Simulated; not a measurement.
# Sr_Li in LiF (Fm-3m), charge +1, part 2 of 2

How does the lattice of LiF (Fm-3m) respond to Sr_Li at charge +1, and which states lie at the filling edge? The model is a cell of 54 host atoms with 1 Li taken out and 1 Sr put in.

Plane-wave PAW DFT, PBEsol; relaxation and single points of a defect supercell at fixed charge in a uniform background.

So far: The structure; Relaxation, PBEsol.

### Step 3. Single point on the relaxed structure

Level of this step: plane-wave PAW DFT, PBEsol; single point of a charged defect supercell on the structure relaxed with PBEsol; PAW set soft_1.

The relaxed structure is kept and the sampling changed to a 2×2×2 shifted mesh. This run also reports how far each state near the gap is spread.

The sampling is now a 2×2×2 shifted mesh.

Input file qp1.point/input.yaml:

```yaml
crystal:
  checkpoint: "../qp1.relax.run"
  host: checkpoint
total_charge: 1
basis:
  ecutwfc: 420
  xc_grid: 2
hamiltonian:
  xc: pbesol
  pseudopotentials: { kind: paw, paw: { folder: soft_1 }, xc_functional: pbe }
kpoints:
  mp_grid: { grid: [2, 2, 2], shift: [0.5, 0.5, 0.5] }
scf:
  occupations: { method: fermi_dirac, width: 0.01 }
  max_iter: 100
output:
  forces: true
  eigenvalues: true
  charged_corrections:
    epsilon: 2.09
    static_epsilon: 9.46
    defect_position: [0.666667, 0.666667, 0.333333]
  eigenstates: { localisation: true }
  populations: true
  band_densities: [{ bands: [v1, v1] }, { bands: [c1, c1] }]
  write_density: true
  write_potential: true
  volumetric_format: npy
checkpoint:
  read: "../qp1.relax.run"
  write: "../qp1.point.run"
  compress: false
  write_wavefunctions: false
  write_every: 100000
```

The run is started by

```
$ dft run input.yaml --threads 4 --pin off --max-ram 7536MiB --backend cpu --events-out ev --progress --plain --runs-dir out
```

Numbers of over 12 decimals in the logs are rounded to 6 here.

The log of the run:

```text
[...]
crystal.checkpoint: the structure is that of <dir>, a `relax` run, at its step 5: its result, under pbesol at a charge of 1 e; 54 atoms read, 0 with a starting moment; crystal.structure_sha256 for this input is
[...]
Crystal: 54 atoms, lattice volume = 434.138 Å³
Basis set: ecut = 420 eV, 8441 PW (Γ), exchange–correlation on 120×120×120 points (8 copies of the dense FFT grid, shifted against one another)
Bands: 192, of which v1, the nominal top of the filled ones, is band 138 counted from 1 (137 counted from 0)
Symmetry: 1 space group operations
[...]
k-points: 4 of 8 (time reversal used)
[...]
iter 1 solved again at ethr=2.05e-6 eV; its pass at ethr=3.10e-3 eV (dr2=5.67e-3 eV) is discarded
[...]
SCF iter   6: F=-30471.406802 eV  HF=-30471.406802 eV  |F-HF|=1.26e-9  |Δ(HF+E_count)|=   8.10e-8  Δρ=1.11e-6  dr2=3.02e-9  ethr=3.62e-11  ⟨swp⟩=6.0  Hψ=4304  notcnv=0
SCF 1 converged in 6 iterations: F = -30471.406802 eV  dr2 = 3.02e-9
[...]
SCF converged after 6 iterations
Free energy (F): -30471.406802 eV
[...]
Internal energy: -30471.406802 eV  (E = F + TS)
E sigma→0 (E₀):  -30471.406802 eV
Fermi energy:    6.225583 eV
[...]
--- Forces (eV/Å), atoms counted from 1 ---
  atom   1  Li    -0.00036497     0.00064690    -0.00507355
  atom   2  F     -0.00246247    -0.00191202     0.00018279
  [... 10 atoms left out ...]
  atom  13  Li     0.00143703     0.00015156    -0.00050142
  [... 14 atoms left out ...]
  atom  28  F     -0.00307357    -0.00422024    -0.00829805
  [... 3 atoms left out ...]
  atom  32  F     -0.00537454    -0.00924457    -0.00454709
  [... 1 atom left out ...]
  atom  34  F      0.00902244     0.00244023     0.00359668
  [... 2 atoms left out ...]
  atom  37  Li     0.00016790     0.00173194    -0.00134377
  [... 6 atoms left out ...]
  atom  44  F     -0.00908164    -0.00496494    -0.00397463
  [... 1 atom left out ...]
  atom  46  F      0.00448601     0.00913594     0.00387549
  [... 2 atoms left out ...]
  atom  49  Li     0.00281984     0.00267121     0.00109758
  atom  50  F      0.00270974     0.00182012     0.00763257
  atom  51  Sr    -0.00008586     0.00055869     0.00241916
  [... 3 atoms left out ...]
  max |Σ_I F_I| component: 5.18e-6 eV/Å
--- Charged-cell corrections in eV (Makov–Payne, q = +1.000 e, ε = 2.090 of the electrons, 9.460 with the ions) ---
[...]
E_corr1          = +1.314032  (monopole, q²α_M/2εL)
  F Makov-Payne    = n/a  (the rows are of the electrons' constant alone; dft place-levels tells what screens the charge)
[...]
--- Band table (eV) ---
[...]
[... further k-points left out ...]
--- Löwdin populations: 54 sites ---
  site symbol       q [e]
     0     Li      2.2177
     1      F      7.7203
  [... 10 atoms left out ...]
    12     Li      2.2253
  [... 14 atoms left out ...]
    27      F      7.7145
  [... 3 atoms left out ...]
    31      F      7.7145
  [... 1 atom left out ...]
    33      F      7.7145
  [... 2 atoms left out ...]
    36     Li      2.2253
  [... 6 atoms left out ...]
    43      F      7.7145
  [... 1 atom left out ...]
    45      F      7.7145
  [... 2 atoms left out ...]
    48     Li      2.2252
    49      F      7.7145
    50     Sr      8.1502
  [... 3 atoms left out ...]
  spilling = 0.006313 (of n_electrons = 276.000000)
--- Band densities, each state counted as filled ---
  window                                       electrons  max residual (eV)  cut levels
  bands: [v1, v1]                               2.000000             1.6e-9           1
  bands: [c1, c1]                               2.000000             9.9e-5           0
```

It took 30 s on 4 threads of Arm Neoverse V1, shared host; peak memory 1.8 GiB.

Under PBEsol at a 2×2×2 shifted mesh the largest force component on this structure is 0.01 eV/Å.

States next to the filling edge at the first k-point, on the run's own zero (eigenstates.tsv). The participation number counts the atoms that a state is spread over, of 54; bands count from 0.

```
spin  band  energy (eV)  occupation  participation  largest share on  share
both   132        1.513        2.00           21.8               F38   0.08
both   133        1.513        2.00           21.9               F14   0.08
both   134        1.546        2.00           24.4               F36   0.07
both   135        1.546        2.00           24.4               F22   0.06
both   136        1.651        2.00           26.6               F12   0.06
both   137        1.652        2.00           26.6                F2   0.06
both   138       10.790        0.00           41.8              Sr51   0.05
both   139       11.320        0.00            5.3              Sr51   0.41
both   140       11.416        0.00            4.4              Sr51   0.45
both   141       11.416        0.00            4.4              Sr51   0.45
both   142       11.971        0.00           49.1                F6   0.04
```

Under PBEsol at the first k-point of a 2×2×2 shifted mesh, the highest filled state is spread over 27 of 54 atoms, and the lowest empty one, 9.14 eV above it, is spread over 42 of 54 atoms.

Löwdin populations of the atoms near the centre, and their excess over far atoms of the same element, which can also hold differences between inequivalent host sites (the log counts sites from 0):

```
atom  distance from the centre (Å)  electrons  excess
Sr51                          0.01      8.150       -
 F50                          2.23      7.715  -0.006
 F32                          2.23      7.715  -0.006
 F44                          2.23      7.715  -0.006
 F34                          2.24      7.715  -0.006
 F46                          2.24      7.715  -0.006
 F28                          2.24      7.715  -0.006
Li37                          2.96      2.225   0.008
```

Smooth density of the highest filled band in the ac plane at fractional y = 0.667, through the centre, with atoms of Li and Sr within 0.45 Å of it.

Ten steps, logarithmic in the rise over the least value, from '_' (-0.01 × 1e-3 Å⁻³) to '@' (1.65 × 1e-3 Å⁻³), each cell a mean:
```
====++**####**--==**++**####++::--==++**####**==
--++++**%%%%%%**==++**##%%%%##++--++++##%%@@%%**
++**++++##%%%%##++******##%%%%++==++++++%%@@@@##
++####++++##%%##++####****####++==**##++**%%%%##
++%%%%##==++****++%%@@%%**++**++==##%%##****##**
++##%%%%##++++==++##@@@@##++++====**%%%%##**++++
--++######++++==--++##%%##++++++::==######****++
----++++++++--==++==++++++++--__====++****++++++
++++++**####**++**++==++++++==::++++++**####++__
++****##%%@@%%**====++++**##**==--==++##%%@@%%++
++******%%@@@@##++++++++******++====++++##@@@@##
**####****%%%%##++****++==++++====++++==++##%%##
**##%%##++******++**##**==++**++==++****==++##**
++##%%%%**++++====++****++##@@%%**==++**++++++++
====******++++==..==++++++##@@@@##++==++++====++
==::========----------====++%%%%++##**======--++
__++==++****++--++++========++**%%@@%%++++++==::
--++++**##%%##++++++==++**++==++%%@@%%**++****==
++++++++##%%%%##++**++==****++==++####==++**##++
++####****##%%##**####++==****====++++====****++
++%%@@%%****##****%%@@%%++==++====++****++++++++
++##@@@@##****++++##@@@@##++====--++******++====
==**##%%##**++++--++##%%##**++++--==++**++++==++
++--++++++++======--++****++++++--..==++++====**
```
Columns run along a (8.5 Å), rows up along c (8.5 Å). Atoms in or near the plane, at fractional coordinates: Li at (0.02, 0.98), Li at (0.02, 0.33), Li at (0.00, 0.67), Li at (0.33, 0.00), Li at (0.32, 0.33), Li at (0.32, 0.68), Li at (0.67, 0.98), Sr at (0.67, 0.33), Li at (0.67, 0.68).

Smooth density of the lowest empty band in the ac plane at fractional y = 0.667, through the centre, with atoms of Li and Sr within 0.45 Å of it.

Values in units of 1e-2 Å⁻³, 13 rows by 16 columns, each cell a mean:
```
0.8 0.3 0.1 0.2 0.2 0.3 0.2 0.3 0.2 0.1 0.7 0.6 0.4 0.6 0.6 0.3
0.2 0.1 0.1 0.1 0.2 0.2 0.2 0.3 0.2 0.1 0.1 0.1 0.2 0.3 0.3 0.3
0.2 0.2 0.1 0.1 0.1 0.2 0.3 0.3 0.3 0.1 0.1 0.1 0.2 0.2 0.3 0.2
0.2 0.2 0.2 0.1 0.6 0.6 0.5 0.6 0.6 0.3 0.9 0.4 0.2 0.3 0.2 0.2
0.4 0.2 0.2 0.2 0.3 0.6 0.9 1.4 1.4 1.4 1.0 0.6 0.3 0.3 0.3 0.2
0.2 0.2 0.3 0.3 0.5 1.0 1.7 2.1 2.0 2.2 2.4 1.9 1.2 0.6 0.3 0.3
0.3 0.2 0.2 0.3 0.5 1.1 1.8 2.1 1.7 1.7 2.1 2.3 2.0 1.4 0.7 0.4
0.2 0.1 0.1 0.1 0.3 0.9 2.0 2.2 1.7 1.8 2.1 1.1 1.8 2.2 1.5 0.5
1.1 0.3 0.1 0.1 0.7 0.9 1.5 2.5 2.1 1.6 3.3 2.6 1.5 2.3 2.3 1.1
0.6 0.2 0.1 0.1 0.1 0.2 0.8 1.9 2.2 1.5 1.3 2.3 1.6 1.9 2.2 1.7
0.9 0.4 0.2 0.2 0.2 0.3 0.4 0.9 1.6 2.1 2.2 2.0 1.7 1.9 2.0 1.6
0.8 0.4 0.3 0.3 0.2 0.2 0.3 0.4 0.8 1.4 2.1 2.4 2.1 2.0 2.0 1.5
0.5 0.3 0.2 0.2 0.2 0.4 0.2 0.3 0.3 0.3 0.8 1.2 1.5 1.4 1.4 0.7
```
Columns run along a (8.5 Å), rows up along c (8.5 Å). Atoms in or near the plane, at fractional coordinates: Li at (0.02, 0.98), Li at (0.02, 0.33), Li at (0.00, 0.67), Li at (0.33, 0.00), Li at (0.32, 0.33), Li at (0.32, 0.68), Li at (0.67, 0.98), Sr at (0.67, 0.33), Li at (0.67, 0.68).

Electrostatic potential energy in the ac plane at fractional y = 0.667, through the centre, with atoms of Li and Sr within 0.45 Å of it. With pseudopotentials it is smooth inside the atoms' cores, unlike the true potential.

Values in eV, 13 rows by 16 columns, each cell a mean:
```
-24 -13   5   8   1 -17 -12   5   8   3 -18 -21   0   8   7  -4
  3   2   6   8   8   6   5   7   8   7   5   1   5   8   8   8
  7   8   7   5   2   5   8   8   7   3   2   6   8   8   6   5
-12   4   8   2 -20 -20   2   8   7  -6 -25 -11   6   7   1 -17
-27  -6   7   7  -7 -22  -8   6   8   3 -16 -20   1   8   5 -13
  0   2   7   8   7   4   3   5   7   6   4   2   5   8   8   6
  7   8   8   7   7   8   7   6   2  -2   0   4   7   8   8   7
 -5   5   7   3  -8  -4   6   5  -3 -28 -31 -16   2   6   4  -7
-30 -10   6   4 -19 -29  -5   5   0 -26 -36 -36 -16   3   4 -13
 -7  -6   5   7   3  -8  -3   6   6  -2 -24 -33 -20   1   6   4
  8   7   8   8   8   7   7   8   8   6   3  -1  -1   3   6   8
  5   8   8   6   0   2   7   8   7   4   3   5   6   6   5   2
-20   0   8   5 -14 -26  -5   7   7  -6 -22  -9   6   8   4 -15
```
Columns run along a (8.5 Å; values clipped at the 3rd and 97th percentile), rows up along c (8.5 Å). Atoms in or near the plane, at fractional coordinates: Li at (0.02, 0.98), Li at (0.02, 0.33), Li at (0.00, 0.67), Li at (0.33, 0.00), Li at (0.32, 0.33), Li at (0.32, 0.68), Li at (0.67, 0.98), Sr at (0.67, 0.33), Li at (0.67, 0.68).

From the caveats of place-levels on the PBEsol run of this state at a 2×2×2 shifted mesh, each cut to its opening words:

- charge +1: it parts from the run at its places by a charge that spreads by about 1.7 Å along one vector (1.2 Å or more is wide), by its potential at epsilon 2.09, taken [...]
- charge +1: its alignment with the host at atomic sites is doubtful: the cell is too small to show whether the defect's potential has decayed: take a larger one

### Step 4. Outcome

```json
{"charge": "+1", "total moment": "none, the run has no spin polarisation", "energy gained in the first finished relaxation of this state as set up": "3.96 eV, from the randomly displaced start", "largest displacement from the ideal sites": "0.23 Å", "neighbours of Sr51": "F 2.24, F 2.24, F 2.24, F 2.24, F 2.24, F 2.24 Å", "move of Sr51 off its site": "0.00 Å", "highest filled state at the first k-point": "spread over 27 of 54 atoms", "lowest empty state at the first k-point": "9.14 eV above it, spread over 42 of 54 atoms"}
```

What this shows: At charge +1 the cell relaxes by 3.96 eV from its start (a figure that depends in part on that start) in its first finished relaxation; after the last one (PBEsol) atoms stand up to 0.23 Å from the ideal sites; at the first k-point the highest filled state is spread over 27 of 54 atoms and the lowest empty one lies 9.14 eV above it. place-levels (PBEsol) holds charge +1 at 0 μB, and puts (+1/0) at 8.57 eV above the valence top, with a gap of 9.06 eV. The energy fell by 3.965 eV from the randomly displaced start; against the sites as typed, F28 ends farthest off, by 0.23 Å, once the mean shift is taken out. Against a neutral run at the same places, place-levels reads the difference in charge as wide (1.71 Å where it is widest against the cell, wide from 1.20 Å); the carrier so read can be that of either run. Keep in mind: the images are only 8.5 Å apart; PBEsol makes the gap too small and tends to spread out bound carriers.

[Logs are printed without paths, hosts, clocks, repeated set-up lines and the standing remarks that a program may print on its own settings, such as how far it seeks lower states.]

[Hosts, paths, dates, database ids (printed as entryN), source tags and the programs' standing remarks are cut or masked in the printed files.]

[A defect's name tells the site on which it was built; relaxed atoms can leave that site.]

[For some hosts the program warned that the k-mesh of the response run may be too coarse for force constants and the static dielectric constant; such warnings are not shown here.]
